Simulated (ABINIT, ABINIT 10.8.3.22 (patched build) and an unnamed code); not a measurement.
## Do two plane-wave codes agree on KF (Carobbiite)?

Aim: repeat a many-body step on KF (Carobbiite) in a second program.

Method: LDA and many-body steps on it, plane waves, in ABINIT 10.8.3.22 (patched build) and the unnamed code.

Report form: the programs' logs are mostly left out.

## Step 1: Starting point

Symmetry: Fm-3m, No. 225, cubic system. The conventional cell has a = 5.344 Å, b = 5.344 Å, c = 5.344 Å, α = 90.00°, β = 90.00°, γ = 90.00°. Nearest to K lie 6 F at 2.67 Å. Nearest to F lie 6 K at 2.67 Å. Farther neighbours and most contacts between anions are not listed.

The cell and positions come from the Crystallography Open Database and are kept as given unless a step says otherwise.

## Step 2: Empty states on the mesh, 4×4×4 mesh, 102 bands

This step: ABINIT 10.8.3.22 (patched build); DFT, LDA, plane waves, norm-conserving pseudopotentials.

The sums over transitions need many empty states on a uniform mesh; this step solves for them.

Input file run.abi:

```
acell 3*1.0 Angstrom
rprim 
  -0.000000000000 2.671850000000 2.671850000000
  2.671850000000 -0.000000000000 2.671850000000
  2.671850000000 2.671850000000 0.000000000000
ntypat 2
znucl 19 9
natom 2
typat 1 2
xred 
  0.000000000000 0.000000000000 0.000000000000
  0.500000000000 0.500000000000 0.500000000000
pp_dirpath "pseudos"
pseudos "K.upf, F.upf"
ecut 36
ngkpt 4 4 4
nshiftk 1
shiftk 0 0 0
kptopt 1
chksymbreak 0
iscf -2
irdden 1
istwfk *1
nband 102
nbdbuf 8
tolwfr 1e-09
nstep 60
prtvol 0
indata_prefix "in"
outdata_prefix "out"
tmpdata_prefix "tmp"
```

Started as:

```console
> abinit run.abi > log
```

The job ended (1 MPI rank of Arm Neoverse V1, shared host).

This step gave:

```
gap                                                           : 5.822 eV
k of the valence top                                          : 0, 0, 0
k of the conduction bottom                                    : 0, 0, 0
least direct gap                                              : 5.822 eV
k points computed                                             : 8
lowest point of the top converged band, above the valence top : 93.5193 eV
```

On this mesh the gap is 5.822 eV.

The density comes from a self-consistent run that is not shown.

## Step 3: Screening, 4×4×4 mesh, 43 bands, screening to 114.3 eV

The RPA dielectric matrix is built and inverted for each q.

This step: RPA screening on LDA, plane waves, norm-conserving pseudopotentials.

run.abi: that of step 2 with these lines changed.

```diff
@@ -20,10 +20,11 @@
 chksymbreak 0
-iscf -2
-irdden 1
 istwfk *1
-nband 102
-nbdbuf 8
-tolwfr 1e-09
-nstep 60
-prtvol 0
+occopt 1
+irdwfk 1
+optdriver 3
+nband 43
+ecuteps 4.2
+inclvkb 2
+awtr 1
+symchi 1
 indata_prefix "in"
```

Started as:

```console
> abinit run.abi > log
```

This step gave:

- ε∞ with local fields, on this mesh, along the program's q direction: 1.950
- the same without local fields: 2.152
- plasma frequency: 24.05 eV
- plane waves in the screening matrix: 113

Local fields lower ε∞ by 9 %. On a Γ-centred mesh this coarse the value itself is usually too large, while a short band sum pulls it down.

## Step 4: ABINIT, norm-conserving, Godby-Needs plasmon pole

The self-energy is evaluated for the states that the input lists, and the levels follow from it, in one-shot runs by the linearised quasiparticle equation.

This step: G0W0 on LDA, plane waves, norm-conserving pseudopotentials.

run.abi: that of step 3 with these lines changed.

```diff
@@ -23,8 +23,15 @@
 irdwfk 1
-optdriver 3
+optdriver 4
 nband 43
+gwcalctyp 0
+ecutsigx 36
+symsigma 1
+nkptgw 1
+kptgw 
+  0.0000000000 0.0000000000 0.0000000000
+bdgw 
+  6 12
 ecuteps 4.2
-inclvkb 2
-awtr 1
-symchi 1
+irdscr 1
+ppmodel 1
 indata_prefix "in"
```

Started as:

```console
> abinit run.abi > log
```

This step gave:

```
G0W0 gap on the points computed              : 9.829 eV
starting gap on the mesh                     : 5.822 eV
k of the valence top                         : 0, 0, 0
k of the conduction bottom                   : 0, 0, 0
Z at the valence top                         : 0.808
Z at the conduction bottom                   : 0.896
least direct G0W0 gap on the computed points : 9.829 eV
```

The gap on the mesh goes from 5.82 eV to 9.83 eV, a correction of +4.01 eV.

## Step 5: Screening, 4×4×4 mesh, 43 bands, screening to 114.3 eV

This step: RPA screening on LDA, plane waves, norm-conserving pseudopotentials.

run.abi: that of step 4 with these lines changed.

```diff
@@ -23,15 +23,14 @@
 irdwfk 1
-optdriver 4
+optdriver 3
 nband 43
-gwcalctyp 0
-ecutsigx 36
-symsigma 1
-nkptgw 1
-kptgw 
-  0.0000000000 0.0000000000 0.0000000000
-bdgw 
-  6 12
 ecuteps 4.2
-irdscr 1
-ppmodel 1
+inclvkb 2
+awtr 1
+symchi 1
+gwcalctyp 2
+nfreqre 16
+freqremax 40 eV
+nfreqim 8
+spmeth 1
+nomegasf 120
 indata_prefix "in"
```

Started as:

```console
> abinit run.abi > log
```

Numbers from this step:

```
ε∞ with local fields, on this mesh, along the program's q direction : 1.951
the same without local fields                                       : 2.153
plasma frequency                                                    : 24.05 eV
plane waves in the screening matrix                                 : 113
```

## Step 6: ABINIT, norm-conserving, contour deformation

This step: G0W0 on LDA, plane waves, norm-conserving pseudopotentials.

run.abi: that of step 5 with these lines changed.

```diff
@@ -23,14 +23,14 @@
 irdwfk 1
-optdriver 3
+optdriver 4
 nband 43
+gwcalctyp 2
+ecutsigx 36
+symsigma 1
+nkptgw 1
+kptgw 
+  0.0000000000 0.0000000000 0.0000000000
+bdgw 
+  6 12
 ecuteps 4.2
-inclvkb 2
-awtr 1
-symchi 1
-gwcalctyp 2
-nfreqre 16
-freqremax 40 eV
-nfreqim 8
-spmeth 1
-nomegasf 120
+irdscr 1
 indata_prefix "in"
```

Started as:

```console
> abinit run.abi > log
```

Hardware: 1 MPI rank.

Numbers from this step:

- G0W0 gap on the points computed: 9.753 eV
- starting gap on the mesh: 5.822 eV
- k of the valence top: 0, 0, 0
- k of the conduction bottom: 0, 0, 0
- Z at the valence top: 0.781
- Z at the conduction bottom: 0.891
- least direct G0W0 gap on the computed points: 9.753 eV

Against G0W0 in ABINIT (4×4×4 mesh, 43 bands, screening to 114.3 eV, Godby-Needs plasmon pole), the gap moves by −0.076 eV.

## Step 7: unnamed code, norm-conserving, Godby-Needs plasmon pole

This step: unnamed code; G0W0 on LDA, plane waves, norm-conserving pseudopotentials.

G0W0 replaces the xc potential by the self-energy, built once from these orbitals. Only a window of levels is corrected, while the sums run over the empty bands that the input names.

Input file input.yaml:

```yaml
crystal:
  lattice:
    - [0.0, 2.67185, 2.67185]
    - [2.67185, 0.0, 2.67185]
    - [2.67185, 2.67185, 0.0]
  atoms:
    - { symbol: K, position: [0.0, 0.0, 0.0] }
    - { symbol: F, position: [0.5, 0.5, 0.5] }
kpoints:
  mp_grid: { grid: [4, 4, 4] }
hamiltonian:
  xc: lda
  pseudopotentials: { kind: nc, accuracy: standard }
scf:
  occupations: { method: fixed }
gw:
  n_empty_bands: 35
  ecut_chi: 114.29
  qp_bands: [v2, c2]
  qp_kpoints: [[0.0, 0.0, 0.0]]
  screening: { model: godby_needs }
  pair_densities: pseudo
  plasmon_pole_fit_frequency: 24.0483
basis:
  ecutwfc: 979.61
```

Started as:

```console
> dft run input.yaml --threads 1 --pin off --max-ram 1382MiB --backend cpu --events-out ev --progress --plain --runs-dir out
```

It took 4.9 s on 1 thread; peak memory 0.27 GiB.

Numbers from this step:

* G0W0 gap on the points computed: 9.827 eV
* starting gap on the mesh: 5.822 eV
* Z at the valence top: 0.8064
* Z at the conduction bottom: 0.8953
* k of the valence top: 0, 0, 0
* k of the conduction bottom: 0, 0, 0
* gap by the linearised equation: 9.874 eV

Against G0W0 in ABINIT (4×4×4 mesh, 43 bands, screening to 114.3 eV, Godby-Needs plasmon pole), the gap moves by −0.002 eV.

## Step 8: unnamed code, PAW, contour deformation

This step: G0W0 on LDA, plane waves, PAW.

input.yaml, the sections that differ from step 7:

```yaml
hamiltonian:
  xc: lda
gw:
  n_empty_bands: 35
  ecut_chi: 114.29
  qp_bands: [v2, c2]
  qp_kpoints: [[0.0, 0.0, 0.0]]
  screening: { model: contour_deformation }
# crystal, kpoints, scf: as in step 7
# basis: removed
```

Wall time 2.2 s (1 thread); peak memory 0.25 GiB.

Numbers from this step:

| Quantity | Value |
| --- | --- |
| G0W0 gap on the points computed | 9.497 eV |
| starting gap on the mesh | 5.808 eV |
| Z at the valence top | 0.7807 |
| Z at the conduction bottom | 0.8886 |
| k of the valence top | 0, 0, 0 |
| k of the conduction bottom | 0, 0, 0 |
| gap by the linearised equation | 9.562 eV |

Against G0W0 in ABINIT (4×4×4 mesh, 43 bands, screening to 114.3 eV, contour deformation), the gap moves by −0.256 eV.

## Step 9: unnamed code, norm-conserving, contour deformation

This step: G0W0 on LDA, plane waves, norm-conserving pseudopotentials.

input.yaml: that of step 8 with these lines changed.

```diff
@@ -12,2 +12,3 @@
   xc: lda
+  pseudopotentials: { kind: nc, accuracy: standard }
 scf:
@@ -20 +21,4 @@
   screening: { model: contour_deformation }
+  pair_densities: pseudo
+basis:
+  ecutwfc: 979.61
```

Wall time 5.1 s (1 thread); peak memory 0.25 GiB.

This step gave:

| Item | Value |
| --- | --- |
| G0W0 gap on the points computed | 9.734 eV |
| starting gap on the mesh | 5.822 eV |
| k of the valence top | 0, 0, 0 |
| k of the conduction bottom | 0, 0, 0 |
| gap by the linearised equation | 9.815 eV |

Against G0W0 in ABINIT (4×4×4 mesh, 43 bands, screening to 114.3 eV, contour deformation), the gap moves by −0.019 eV.

## Step 10: Side by side

Times are wall times on the hardware named with each run, good to a factor of about two.

| run | mesh | bands | screening cutoff (eV) | DFT gap (eV) | gap on the mesh (eV) | direct (eV) | ε∞ used | time |
| --- | --- | --- | --- | --- | --- | --- | --- | --- |
| ABINIT, norm-conserving, Godby-Needs plasmon pole | 4×4×4 | 43 | 114.3 | 5.822 | 9.829 | 9.829 | 1.95 | - |
| ABINIT, norm-conserving, contour deformation | 4×4×4 | 43 | 114.3 | 5.822 | 9.753 | 9.753 | 1.95 | - |
| unnamed code, norm-conserving, Godby-Needs plasmon pole | 4×4×4 | 43 | 114.29 | 5.822 | 9.827 | - | 1.95 | 4.9 s |
| unnamed code, PAW, contour deformation | 4×4×4 | 43 | 114.29 | 5.808 | 9.497 | - | 1.95 | 2.2 s |
| unnamed code, norm-conserving, contour deformation | 4×4×4 | 43 | 114.29 | 5.822 | 9.734 | - | 1.95 | 5.1 s |

## Step 11: What came out

* ABINIT, norm-conserving, Godby-Needs plasmon pole: 9.829 eV
* ABINIT, norm-conserving, contour deformation: 9.753 eV
* the unnamed code, norm-conserving, Godby-Needs plasmon pole: 9.827 eV
* the unnamed code, PAW, contour deformation: 9.497 eV
* the unnamed code, norm-conserving, contour deformation: 9.734 eV
* known limits: not at the basis limit; coarse k mesh

What this shows: unnamed code, norm-conserving, Godby-Needs plasmon pole lies −0.002 eV from ABINIT, norm-conserving, Godby-Needs plasmon pole; the starts differ by +0.000 eV and the shifts by −0.001 eV. The unnamed code solves the quasiparticle equation for its root while ABINIT linearises it; linearised, the unnamed code gives 9.874 eV, +0.045 eV from ABINIT. The unnamed code, PAW, contour deformation lies −0.256 eV from ABINIT, norm-conserving, contour deformation; the starts differ by −0.014 eV and the shifts by −0.242 eV. The unnamed code solves the quasiparticle equation for its root while ABINIT linearises it; linearised, the unnamed code gives 9.562 eV, −0.191 eV from ABINIT. The unnamed code, norm-conserving, contour deformation lies −0.019 eV from ABINIT, norm-conserving, contour deformation; the starts differ by +0.000 eV and the shifts by −0.019 eV. The unnamed code solves the quasiparticle equation for its root while ABINIT linearises it; linearised, the unnamed code gives 9.815 eV, +0.062 eV from ABINIT. Rows with PAW differ in potentials and in the treatment of core-valence exchange; only pairs with norm-conserving files and the same frequency model test the programs themselves. The unnamed code builds its density on the GW mesh itself and its time holds the whole chain; ABINIT read a density from a denser mesh. Bands and cutoff are finite, so the gap is not at the basis limit. The miss can reach some tenths of an eV and take either sign; the mesh is an error of its own. In the G0W0 runs levels were corrected at 1 k point alone, so a gap called «on the mesh» is the least over those, and an edge elsewhere would be missed. The 4×4×4 mesh is coarse for this cell (its supercell is 15 Å along the shortest edge). The RPA ε∞ on it, from the LDA start, is 1.95; such meshes misread the long-range screening, most where the gap is narrow.

[Paths, hosts, dates, memory and timing lines, banners, echoed tables and standing remarks are left out of the program output.]

[Logs are printed without paths, hosts, clocks, repeated set-up lines and the standing remarks that a program may print on its own settings, such as how far it seeks lower states.]

[Runs of the session that timed out or met a known fault of the program may be left out.]

[Hosts, paths, dates, database ids (printed as entryN), source tags and the programs' standing remarks are cut or masked in the printed files.]

[G0W0 gaps are taken among the corrected bands and points alone; a level outside them can change the order at an edge.]

[Where the unnamed code stands beside ABINIT at settings called matched, ABINIT's density can come from a denser mesh and the files from another edition; pairs whose starting gaps differed by over 0.03 eV were left out, so agreement reads better than it is.]
